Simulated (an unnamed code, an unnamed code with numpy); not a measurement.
# LaN: band edges against volume, part 4 of 4

Wanted: the band edges of LaN over a range of volumes. The cell was relaxed beforehand at this level; its volume lies 5.1 % under that of the starting entry.

unnamed code; DFT LDA, scalar-relativistic, plane waves, PAW.

So far, gap on the ground-state mesh (eV): step 2 (tighter thresholds) 0.926; step 10 (band mesh and path, V/V0 0.97) 0.908; step 11 (effective masses, V/V0 0.97) 0.908; step 13 (band mesh and path, V/V0 0.94) 0.861; step 14 (effective masses, V/V0 0.94) 0.861.

**17. Curvature at the band edges, V/V0 0.9**

input.yaml

```yaml
crystal:
  lattice:
    - [4.031551901, -2.813e-07, 0.0]
    - [-2.0157757069, 3.4914265036, 0.0]
    - [0.0, 0.0, 5.3265064983]
  atoms:
    - { symbol: La, position: [0.3333333333, 0.6666666667, 0.9802498137] }
    - { symbol: La, position: [0.6666666667, 0.3333333333, 0.4802498137] }
    - { symbol: "N", position: [0.3333333333, 0.6666666667, 0.4297501863] }
    - { symbol: "N", position: [0.6666666667, 0.3333333333, 0.9297501863] }
kpoints:
  mp_grid: { grid: [9, 9, 6] }
hamiltonian:
  xc: lda
scf:
  occupations: { method: gaussian, width: 0.01 }
  n_extra_bands: 10
output:
  eigenvalues: true
  eigenstates:
    kpoints:
      - [0.231928543, 0.231928543, 0.0]
      - [0.237061674, 0.229361978, 0.0]
      - [0.231928543, 0.236373965, 0.0]
      - [0.231928543, 0.231928543, 0.006781919]
      - [0.235558215, 0.233257096, 0.0]
      - [0.235558215, 0.226970319, 0.0]
      - [0.235558215, 0.230113707, 0.004795541]
      - [0.235558215, 0.230113707, -0.004795541]
      [... 204 more points cut here ...]
checkpoint:
  read: start.run
  write: ck
  compress: false
  write_wavefunctions: false
  write_every: 100000
```

Command:

```console
$ dft run input.yaml --threads 4 --pin off --max-ram 8192MiB --backend cpu --events-out ev --progress --plain --runs-dir out
```

Numbers of over 12 decimals in the logs are rounded to 6 here.

The program printed:

```text
[...]
Crystal: 4 atoms, lattice volume = 74.975 Å³
Basis set: ecut = 420 eV, 1433 PW (Γ)
Bands: 26, of which v1, the nominal top of the filled ones, is band 16 counted from 1 (15 counted from 0)
Symmetry: 12 space group operations
[...]
k-points: 48 of 486 (time reversal used)
[...]
--- Band table (eV; the first three rows and the last of 48) ---
  k-point 0: bands = [... 12 lower, 9.3710, 9.3710, 10.0012, 11.5217, 12.5439, 13.8313, 13.8313, 14.9074, ... 6 higher]
  k-point 1: bands = [... 12 lower, 9.2619, 9.2619, 9.5626, 11.0321, 12.7550, 14.0362, 14.0362, 14.7069, ... 6 higher]
  k-point 2: bands = [... 12 lower, 9.0070, 9.0070, 9.0279, 10.0084, 13.1592, 14.2110, 14.4953, 14.4953, ... 6 higher]
  k-point 47: bands = [... 12 lower, 9.4234, 9.4234, 11.0108, 11.0108, 12.9931, 12.9931, 14.6994, 14.6994, ... 6 higher]
[key lines of the parts left out:]
SCF converged after 2 iterations
Free energy (F): -12905.080512 eV
Fermi energy:    12.135300 eV
```

The job ended after 6.9 s (4 threads of Arm Neoverse V2, shared host; peak memory 0.46 GiB).

At V/V0 = 0.9 the gap is 0.68 eV, from K to k = (0.23, 0.23, 0), against 0.86 eV (K to Γ) at 0.94.

**18. Another volume, V/V0 0.85**

The next volume of the series.

The cell differs from the one that the last finished run ended in (a 4.032 → 3.885 Å, b 4.032 → 3.885 Å, c 5.327 → 5.418 Å).

input.yaml

```yaml
crystal:
  lattice:
    - [3.8846136183, -2.711e-07, 0.0]
    - [-1.9423065743, 3.3641742128, 0.0]
    - [0.0, 0.0, 5.4183584353]
  atoms:
    - { symbol: La, position: [0.3333333333, 0.6666666667, 0.9927336548] }
    - { symbol: La, position: [0.6666666667, 0.3333333333, 0.4927336548] }
    - { symbol: "N", position: [0.3333333333, 0.6666666667, 0.4172663452] }
    - { symbol: "N", position: [0.6666666667, 0.3333333333, 0.9172663452] }
kpoints:
  mp_grid: { grid: [9, 9, 6] }
hamiltonian:
  xc: lda
scf:
  occupations: { method: gaussian, width: 0.02 }
output:
  forces: true
  stress: true
  eigenvalues: true
relax:
  adjacent_minimum: "off"
  f_tol: 0.001
  max_steps: 60
  cell: { stress_tol: 0.02, fix: [volume] }
```

The program printed:

```text
[...]
Crystal: 4 atoms, lattice volume = 70.810 Å³
Basis set: ecut = 420 eV, 1399 PW (Γ)
Bands: 20, of which v1, the nominal top of the filled ones, is band 16 counted from 1 (15 counted from 0)
Symmetry: 12 space group operations
[...]
k-points: 48 of 486 (time reversal used)
[...]
--- Relaxed structure (6 steps of the walk, 6 accepted, 2 SCFs on fresh bases) ---
[...]
cell:  # Å, volume = 70.8099 Å³
    - [3.964388, -2.767088765131065e-7, 0]
    - [-1.982194, 3.433261, 0]
    - [0, 0, 5.202487]
  atoms:
    - { symbol: La, position: [0.333333, 0.666667, 0.977636] }
    - { symbol: La, position: [0.666667, 0.333333, 0.477636] }
    - { symbol: N, position: [0.333333, 0.666667, 0.432364] }
    - { symbol: N, position: [0.666667, 0.333333, 0.932364] }
[key lines of the parts left out:]
SCF converged after 6 iterations
Free energy (F): -12904.624484 eV
Fermi energy:    13.001833 eV
P = ⅓ Tr σ = 22.7010 GPa (227.010 kbar)
```

The job ended after 14 s (4 threads; peak memory 0.38 GiB; 54 s of CPU time).

The relaxation ends with a largest force component of 2.2e-4 eV/Å.

**19. Bands over the whole zone, V/V0 0.85**

input.yaml

```yaml
crystal:
  lattice:
    - [3.9643883342, -2.767e-07, 0.0]
    - [-1.9821939275, 3.4332611462, 0.0]
    - [0.0, 0.0, 5.2024870614]
  atoms:
    - { symbol: La, position: [0.3333333333, 0.6666666667, 0.9776359931] }
    - { symbol: La, position: [0.6666666667, 0.3333333333, 0.4776359931] }
    - { symbol: "N", position: [0.3333333333, 0.6666666667, 0.4323640069] }
    - { symbol: "N", position: [0.6666666667, 0.3333333333, 0.9323640069] }
kpoints:
  mp_grid: { grid: [9, 9, 6] }
  band_path:
    path:
      - [[0.0, 0.0, 0.0], [0.5, 0.0, 0.0], [0.33333333, 0.33333333, 0.0], [0.0, 0.0, 0.0], [0.0, 0.0, 0.5], [0.5, 0.0, 0.5], [0.33333333, 0.33333333, 0.5], [0.0, 0.0, 0.5]]
      - [[0.5, 0.0, 0.5], [0.5, 0.0, 0.0]]
      - [[0.33333333, 0.33333333, 0.5], [0.33333333, 0.33333333, 0.0]]
    npoints: 8
hamiltonian:
  xc: lda
scf:
  occupations: { method: gaussian, width: 0.01 }
  n_extra_bands: 10
output:
  eigenvalues: true
  boltztrap: { nscf_kmesh: [12, 12, 8] }
checkpoint:
  read: start.run
  write: ck
  compress: false
  write_wavefunctions: false
  write_every: 100000
```

The program printed:

```text
[...]
Crystal: 4 atoms, lattice volume = 70.810 Å³
Basis set: ecut = 420 eV, 1409 PW (Γ)
Bands: 26, of which v1, the nominal top of the filled ones, is band 16 counted from 1 (15 counted from 0)
Symmetry: 12 space group operations
[...]
k-points: 48 of 486 (time reversal used)
[...]
--- Band table (eV; the first three rows and the last of 48) ---
  k-point 0: bands = [... 12 lower, 10.1214, 10.1214, 10.7714, 12.6103, 13.4118, 14.6543, 14.6543, 15.8652, ... 6 higher]
  k-point 1: bands = [... 12 lower, 9.9961, 9.9961, 10.2924, 12.0710, 13.6083, 14.8841, 14.8841, 15.6819, ... 6 higher]
  k-point 2: bands = [... 12 lower, 9.7048, 9.7048, 9.7241, 10.9221, 14.0087, 15.1298, 15.4061, 15.4061, ... 6 higher]
  k-point 47: bands = [... 12 lower, 10.1181, 10.1181, 12.0247, 12.0247, 13.7806, 13.7806, 15.5978, 15.5978, ... 6 higher]
[key lines of the parts left out:]
SCF converged after 6 iterations
Free energy (F): -12904.624484 eV
Fermi energy:    13.002351 eV
```

The job ended after 5.3 s (4 threads; peak memory 0.38 GiB).

Electronic bands along the path, in eV, zero at the Fermi level of the run; v1 is the highest filled band, c1 the lowest empty one:

| point | v4 | v3 | v2 | v1 | c1 | c2 | c3 | c4 |
| --- | --- | --- | --- | --- | --- | --- | --- | --- |
| Γ | -2.88 | -2.88 | -2.23 | -0.39 | 0.41 | 1.65 | 1.65 | 2.86 |
| halfway | -2.70 | -2.27 | -1.97 | -0.92 | 0.98 | 1.18 | 1.79 | 2.84 |
| M | -2.13 | -1.91 | -1.40 | -0.89 | 0.54 | 1.11 | 1.29 | 3.08 |
| halfway | -2.27 | -1.82 | -1.59 | -0.40 | 0.25 | 0.75 | 2.15 | 3.14 |
| K | -2.15 | -1.87 | -1.87 | -0.16 | 0.31 | 0.38 | 3.11 | 3.21 |
| halfway | -2.69 | -2.29 | -1.58 | -1.05 | 0.47 | 1.48 | 2.23 | 2.69 |
| Γ | -2.88 | -2.88 | -2.23 | -0.39 | 0.41 | 1.65 | 1.65 | 2.86 |
| halfway | -3.14 | -3.14 | -3.06 | -1.48 | 0.79 | 2.13 | 2.13 | 2.42 |
| A | -3.60 | -3.60 | -3.06 | -3.06 | 1.53 | 1.53 | 2.85 | 2.85 |
| halfway | -3.16 | -3.16 | -2.69 | -2.69 | 2.13 | 2.13 | 2.76 | 2.76 |
| L | -2.43 | -2.43 | -1.58 | -1.58 | 1.59 | 1.59 | 2.71 | 2.71 |
| halfway | -2.75 | -2.75 | -1.19 | -1.19 | 1.14 | 1.14 | 2.67 | 2.67 |
| H | -2.88 | -2.88 | -0.98 | -0.98 | 0.78 | 0.78 | 2.60 | 2.60 |
| halfway | -3.25 | -3.25 | -2.31 | -2.31 | 2.00 | 2.00 | 2.74 | 2.74 |
| A | -3.60 | -3.60 | -3.06 | -3.06 | 1.53 | 1.53 | 2.85 | 2.85 |
| jump to L | -2.43 | -2.43 | -1.58 | -1.58 | 1.59 | 1.59 | 2.71 | 2.71 |
| halfway | -2.40 | -2.05 | -1.98 | -1.11 | 1.06 | 1.43 | 1.65 | 3.07 |
| M | -2.13 | -1.91 | -1.40 | -0.89 | 0.54 | 1.11 | 1.29 | 3.08 |
| jump to H | -2.88 | -2.88 | -0.98 | -0.98 | 0.78 | 0.78 | 2.60 | 2.60 |
| halfway | -2.75 | -2.75 | -1.77 | -0.34 | 0.42 | 0.63 | 2.63 | 3.15 |
| K | -2.15 | -1.87 | -1.87 | -0.16 | 0.31 | 0.38 | 3.11 | 3.21 |

Between step 10 and this run (V/V0 0.85) the value for the gap on the ground-state mesh moves from 0.908 eV to 0.315 eV.

**20. Effective masses, V/V0 0.85**

input.yaml, the sections that differ from step 19:

```yaml
kpoints:
  mp_grid: { grid: [9, 9, 6] }
output:
  eigenvalues: true
  eigenstates:
    kpoints:
      - [0.231938011, 0.231938011, 0.0]
      - [0.236985627, 0.229414203, 0.0]
      - [0.23193801, 0.236309375, 0.0]
      - [0.231938011, 0.231938011, 0.006624012]
      - [0.235507214, 0.23324443, 0.0]
      - [0.235507214, 0.227062388, 0.0]
      - [0.235507214, 0.230153409, 0.004683884]
      - [0.235507214, 0.230153409, -0.004683884]
      [... 204 more points cut here ...]
# crystal, hamiltonian, scf, checkpoint: as in step 19
```

The program printed:

```text
[...]
Crystal: 4 atoms, lattice volume = 70.810 Å³
Basis set: ecut = 420 eV, 1409 PW (Γ)
Bands: 26, of which v1, the nominal top of the filled ones, is band 16 counted from 1 (15 counted from 0)
Symmetry: 12 space group operations
[...]
k-points: 48 of 486 (time reversal used)
[...]
--- Band table (eV; the first three rows and the last of 48) ---
  k-point 0: bands = [... 12 lower, 10.1214, 10.1214, 10.7714, 12.6103, 13.4118, 14.6543, 14.6543, 15.8652, ... 6 higher]
  k-point 1: bands = [... 12 lower, 9.9961, 9.9961, 10.2924, 12.0710, 13.6083, 14.8841, 14.8841, 15.6819, ... 6 higher]
  k-point 2: bands = [... 12 lower, 9.7048, 9.7048, 9.7241, 10.9221, 14.0087, 15.1298, 15.4061, 15.4061, ... 6 higher]
  k-point 47: bands = [... 12 lower, 10.1181, 10.1181, 12.0247, 12.0247, 13.7806, 13.7806, 15.5978, 15.5978, ... 6 higher]
[key lines of the parts left out:]
SCF converged after 6 iterations
Free energy (F): -12904.624484 eV
Fermi energy:    13.002351 eV
```

Run time: 7.2 s. Hardware: 4 threads; peak memory 0.45 GiB.

Principal masses from central differences at 0.008 and 0.03 1/Å; none where several bands meet, where no mass tensor could be fitted or where the gap at the point is too small for a parabola. Band extrema:

| band | point | k1 | k2 | k3 | valleys in the zone | degeneracy | E - E_VBM (eV) | direct gap there (eV) | m1 (m_e) | m2 (m_e) | m3 (m_e) | DOS mass of one valley (m_e) | conductivity mass (m_e) | non-parabolicity (1/eV) |
| --- | --- | --- | --- | --- | --- | --- | --- | --- | --- | --- | --- | --- | --- | --- |
| conduction | (0.23,0.23,0) | 0.2319 | 0.2319 | 0 | 6 | 1 | 0.3078 | 0.8368 | 0.509 | 0.64 | 1.9 | 0.853 | 0.74 | - |
| conduction | Γ | 0 | 0 | 0 | 1 | 1 | 0.5668 | 0.8015 | 0.444 | 0.444 | 0.635 | 0.5 | 0.493 | - |
| valence | K | 0.3333 | 0.3333 | 0 | 2 | 1 | 0 | 0.4694 | - | - | - | - | - | - |
| valence | Γ | 0 | 0 | 0 | 1 | 1 | -0.2347 | 0.8015 | 0.259 | 1.23 | 1.23 | 0.732 | 0.547 | - |

At V/V0 = 0.85 the gap is 0.31 eV, from K to k = (0.23, 0.23, 0), against 0.68 eV (K to k = (0.23, 0.23, 0)) at 0.9.

**21. The series**

This step: DFT LDA, scalar-relativistic, plane waves, PAW (unnamed code with numpy post-processing).

Series, by row:

| V/V0 | pressure (GPa) | gap (eV) | VBM | CBM | electron conductivity mass (m_e) | hole conductivity mass (m_e) |
| --- | --- | --- | --- | --- | --- | --- |
| 1.06 | -4.76 | 0.9644 | K | Γ | 0.398 | 1.53 |
| 1.03 | -2.51 | 0.9394 | K | Γ | 0.407 | 2.43 |
| 0.97 | 2.99 | 0.9082 | K | Γ | 0.443 | 2.11 |
| 0.94 | 6.68 | 0.8609 | K | Γ | 0.462 | 1.98 |
| 0.9 | 12.81 | 0.6811 | K | Γ-K 0.70 | 0.847 | 2.5 |
| 0.85 | 22.7 | 0.3078 | K | Γ-K 0.70 | 0.74 | 1.26 |

Gap against pressure:

```
pressure (GPa)  gap (eV)
          -4.8     0.964
          -2.5     0.939
           3.0     0.908
           6.7     0.861
          12.8     0.681
          22.7     0.308
```

**22. Results**

```
V/V0, first and last                             : 1.06 and 0.85
pressure (GPa), first and last                   : -4.76 and 22.7
gap (eV), first and last                         : 0.9644 and 0.3078
CBM, first and last                              : Γ and Γ-K 0.70
electron conductivity mass (m_e), first and last : 0.398 and 0.74
hole conductivity mass (m_e), first and last     : 1.53 and 1.26
```

A parabola through the 4 points from -4.8 to 6.7 GPa with the conduction minimum at Γ gives a gap of 0.93 eV and a slope of -8 meV/GPa at zero pressure. The conduction-band minimum moves to another point within the series. The gap narrows with pressure over the whole range. A real crystal may change phase within this range. Semilocal functionals usually give gaps that are too small, and light masses that are too light along with them. Spin–orbit coupling is left out, which can shift and split bands of the heavier elements. Heavy hole masses rest on level differences of a few meV, which the changing plane-wave count disturbs at this cutoff; they can be off by a quarter.

[Launcher and loader lines and one remark on files are left out of these logs.]

[Logs are printed without paths, hosts, clocks, repeated set-up lines and the standing remarks that a program may print on its own settings, such as how far it seeks lower states.]

[Hosts, paths, dates, database ids (printed as entryN), source tags and the programs' standing remarks are cut or masked in the printed files.]
